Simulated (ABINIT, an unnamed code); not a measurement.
# CaS (Oldhamite): G0W0 with ABINIT, start to end, part 3 of 3

How does a plane-wave GW calculation on CaS (Oldhamite) run from the first input to the gap?

ABINIT 10.8.3.22 (patched build); LDA and many-body steps on it, plane waves. Known limits of the many-body steps: not at the basis limit; coarse k mesh.

So far. Step 4 (Empty states on the mesh, 4×4×4 mesh, 122 bands): On this mesh the gap is 2.141 eV. Step 5 (Screening, 4×4×4 mesh, 112 bands, screening to 176.9 eV): Local fields lower ε∞ by 14 %. On a Γ-centred mesh this coarse the value itself is usually too large, while a short band sum pulls it down.

The database entry behind the starting cell differs from later determinations by our own check (0.1 to 0.3 % short, probably kX units), so it need not match the best structure at ambient conditions.

## 6. Self-energy, 4×4×4 mesh, 112 bands, screening to 176.9 eV

The self-energy is evaluated for the states that the input lists, and the levels follow from it, in one-shot runs by the linearised quasiparticle equation.

This step: G0W0 on LDA, plane waves, norm-conserving pseudopotentials.

Input file run.abi:

```
acell 3*1.0 Angstrom
rprim 
  -0.000000000000 2.843000000000 2.843000000000
  2.843000000000 -0.000000000000 2.843000000000
  2.843000000000 2.843000000000 -0.000000000000
ntypat 2
znucl 20 16
natom 2
typat 1 2
xred 
  0.000000000000 0.000000000000 0.000000000000
  0.500000000000 0.500000000000 0.500000000000
pp_dirpath "pseudos"
pseudos "Ca.upf, S.upf"
ecut 30
ngkpt 4 4 4
nshiftk 1
shiftk 0 0 0
kptopt 1
chksymbreak 0
istwfk *1
occopt 1
irdwfk 1
optdriver 4
nband 112
gwcalctyp 0
ecutsigx 30
symsigma 1
nkptgw 2
kptgw 
  0.0000000000 0.0000000000 0.0000000000
  0.5000000000 0.5000000000 0.0000000000
bdgw 
  6 12
  7 10
ecuteps 6.5
irdscr 1
ppmodel 1
indata_prefix "in"
outdata_prefix "out"
tmpdata_prefix "tmp"
```

The run is started by

```
abinit run.abi > log
```

Numbers of over 12 decimals in the logs are rounded to 6 here.

What it wrote:

```text
.Version 10.8.3.22 of ABINIT. v10.8.2 released Aug 2026.

 Symmetries : space group Fm -3 m (#225); Bravais cF (face-center cubic)
[... echo of the input left out ...]
== DATASET  1 ==================================================================
-   mpi_nproc: 1, omp_nthreads: -1 (-1 if OMP is not activated)

--- !DatasetInfo
iteration_state: {dtset: 1, }
dimensions: {natom: 2, nkpt: 8, mband: 112, nsppol: 1, nspinor: 1, nspden: 1, mpw: 2468, }
cutoff_energies: {ecut:  30.0, pawecutdg:  -1.0, }
electrons: {nelect:   1.60000000E+01, charge:   0.00000000E+00, occopt:   1.00000000E+00, tsmear:   1.00000000E-02, }

 SIGMA: Calculation of the GW corrections

 Based on a program developped by R.W. Godby, V. Olevano, G. Onida, and L. Reining.
 Incorporated in ABINIT by V. Olevano, G.-M. Rignanese, and M. Torrent.
.Using double precision arithmetic ; gwpc =  8

[... cell and pseudopotentials left out ...]
--------------------------------------------------------------------------------

 ==== K-mesh for the wavefunctions ====
 Number of points in the irreducible wedge :     8
[... list of points left out ...]
 Together with 48 symmetry operations and time-reversal symmetry
 yields    64 points in the full Brillouin Zone.

 ==== Q-mesh for screening function ====
 Number of points in the irreducible wedge :     8
[... list of points left out ...]
 Together with 48 symmetry operations and time-reversal symmetry
 yields    64 points in the full Brillouin Zone.

 vcoul_init : cutoff-mode = AUXILIARY_FUNCTION
 q-points for optical limit:   1
     1)      0.000010    0.000020    0.000030
 setmesh: FFT mesh size selected  =    40x   40x   40
          total number of points  =        64000

 Number of electrons calculated from density =   16.0000; Expected =   16.0000
 average of density, n =  0.051590
 r_s =    1.6664
 omega_plasma =   21.9097 [eV]

 === KS Band Gaps ===
  >>>> For spin  1
   Minimum direct gap =   2.9650 [eV], located at k-point      :   0.5000  0.5000  0.0000
   Fundamental gap    =   2.1409 [eV], Top of valence bands at :   0.0000  0.0000  0.0000
                                       Bottom of conduction at :   0.5000  0.5000  0.0000
 SIGMA fundamental parameters:
 PLASMON POLE MODEL  1
 number of plane-waves for SigmaX                 2421
 number of plane-waves for SigmaC and W            259
 number of plane-waves for wavefunctions          2421
 number of bands                                   112
 number of independent spin polarizations            1
 number of spinorial components                      1
 number of k-points in IBZ                           8
 number of q-points in IBZ                           8
 number of symmetry operations                      48
 number of k-points in BZ                           64
 number of q-points in BZ                           64
 number of frequencies for dSigma/dE                 9
 frequency step for dSigma/dE [eV]                0.25
 number of omega for Sigma on real axis              0
 max omega for Sigma on real axis  [eV]           0.00
 zcut for avoiding poles [eV]                     0.10

 EPSILON^-1 parameters (SCR file):
 dimension of the eps^-1 matrix on file            259
 dimension of the eps^-1 matrix used               259
 number of plane-waves for wavefunctions          2421
 number of bands                                   112
 number of q-points in IBZ                           8
 number of frequencies                               2
 number of real frequencies                          1
 number of imag frequencies                          1

 matrix elements of self-energy operator (all in [eV])

 Perturbative Calculation

--- !SelfEnergy_ee
iteration_state: {dtset: 1, }
kpoint     : [   0.000,    0.000,    0.000, ]
spin       : 1
KS_gap     :    3.902
QP_gap     :    5.537
Delta_QP_KS:    1.634
data: !SigmaeeData |
     Band     E0 <VxcDFT>   SigX SigC(E0)      Z dSigC/dE  Sig(E)    E-E0       E
        6   4.004 -13.024 -16.098   1.733   0.780  -0.282 -14.070  -1.046   2.957
        7   4.004 -13.024 -16.098   1.733   0.780  -0.282 -14.070  -1.046   2.957
        8   4.004 -13.024 -16.098   1.733   0.780  -0.282 -14.070  -1.046   2.957
        9   7.906  -9.868  -5.092  -4.052   0.812  -0.231  -9.280   0.588   8.494
       10   7.968 -12.379  -6.169  -4.384   0.807  -0.240 -10.906   1.473   9.441
       11   7.968 -12.379  -6.169  -4.384   0.807  -0.240 -10.906   1.473   9.441
       12   7.968 -12.379  -6.169  -4.384   0.807  -0.240 -10.906   1.473   9.441

--- !SelfEnergy_ee
iteration_state: {dtset: 1, }
kpoint     : [   0.500,    0.500,    0.000, ]
spin       : 1
KS_gap     :    2.965
QP_gap     :    5.110
Delta_QP_KS:    2.145
data: !SigmaeeData |
     Band     E0 <VxcDFT>   SigX SigC(E0)      Z dSigC/dE  Sig(E)    E-E0       E
        7   3.180 -12.597 -15.985   1.973   0.778  -0.286 -13.698  -1.100   2.079
        8   3.180 -12.597 -15.985   1.973   0.778  -0.286 -13.698  -1.100   2.079
        9   6.144 -10.499  -5.428  -3.791   0.816  -0.225  -9.455   1.044   7.189
       10   9.468 -15.088  -8.111  -4.591   0.799  -0.251 -13.181   1.907  11.375

== END DATASET(S) ==============================================================
================================================================================

 -outvars: echo values of variables after computation  --------
           etotal      0.0000000000E+00
            nband         112
             nkpt           8
          spgroup         225
 [... the other variables as echoed above ...]

 Calculation completed.
```

Numbers from this step:

```yaml
g0w0_gap_on_the_points_computed: 4.232 eV
starting_gap_on_the_mesh: 2.141 eV
k_of_the_valence_top: 0, 0, 0
k_of_the_conduction_bottom: 0.5, 0.5, 0
z_at_the_valence_top: 0.78
z_at_the_conduction_bottom: 0.816
least_direct_g0w0_gap_on_the_computed_points: 5.110 eV
```

The gap on the mesh goes from 2.14 eV to 4.23 eV, a correction of +2.09 eV.

Limits: finite bands, cutoff and mesh; coarse k mesh. v1 is the top filled band, c1 the lowest empty one. Levels before and after the correction, in eV, zero at the valence-band top of each column:

|  | conduction bottom | valence top |
| --- | --- | --- |
| Kohn-Sham | 2.14 | 0.00 |
| G0W0 | 4.23 | 0.00 |

```
                       level  energy (eV)
Kohn-Sham            Γ v3-v1        0.000
Kohn-Sham               Γ c1        3.902
Kohn-Sham            Γ c2-c4        3.964
Kohn-Sham  (0.5 0.5 0) v2-v1       -0.824
Kohn-Sham     (0.5 0.5 0) c1        2.141
Kohn-Sham     (0.5 0.5 0) c2        5.464
     G0W0            Γ v3-v1        0.000
     G0W0               Γ c1        5.537
     G0W0            Γ c2-c4        6.484
     G0W0  (0.5 0.5 0) v2-v1       -0.878
     G0W0     (0.5 0.5 0) c1        4.232
     G0W0     (0.5 0.5 0) c2        8.418
```

## 8. Results

```json
{"LDA gap": "2.14 eV, indirect", "G0W0 gap on the mesh": "4.23 eV", "GW settings": "4×4×4 mesh, 112 bands, screening to 176.9 eV, Godby-Needs plasmon pole", "known limits": "not at the basis limit; coarse k mesh"}
```

What this shows: G0W0 moves the gap on the mesh from 2.14 eV to 4.23 eV (+2.09 eV), with Z of 0.78 and 0.82 at the edges. Local fields lower the RPA ε∞ on this mesh from 6.33 to 5.43; a Γ-centred mesh this coarse tends to raise both, most where the direct gap is narrow, while a short band sum lowers them. Only 2 of the mesh's irreducible points were corrected, so a valley elsewhere could overtake. Bands and cutoff are finite, so the gap is not at the basis limit. The miss can reach some tenths of an eV and take either sign; the mesh is an error of its own. In the G0W0 run levels were corrected at 2 k points alone, so a gap called «on the mesh» is the least over those, and an edge elsewhere would be missed. The 4×4×4 mesh is coarse for this cell, which bears on the long-range parts of exchange and screening.

[Paths, hosts, dates, memory and timing lines, banners, echoed tables and standing remarks are left out of the program output.]

[Logs are printed without paths, hosts, clocks, repeated set-up lines and the standing remarks that a program may print on its own settings, such as how far it seeks lower states.]

[Runs of the session that timed out or met a known fault of the program may be left out.]

[Hosts, paths, dates, database ids (printed as entryN), source tags and the programs' standing remarks are cut or masked in the printed files.]

[G0W0 gaps are taken among the corrected bands and points alone; a level outside them can change the order at an edge.]

[Where the unnamed code stands beside ABINIT at settings called matched, ABINIT's density can come from a denser mesh and the files from another edition; pairs whose starting gaps differed by over 0.03 eV were left out, so agreement reads better than it is.]
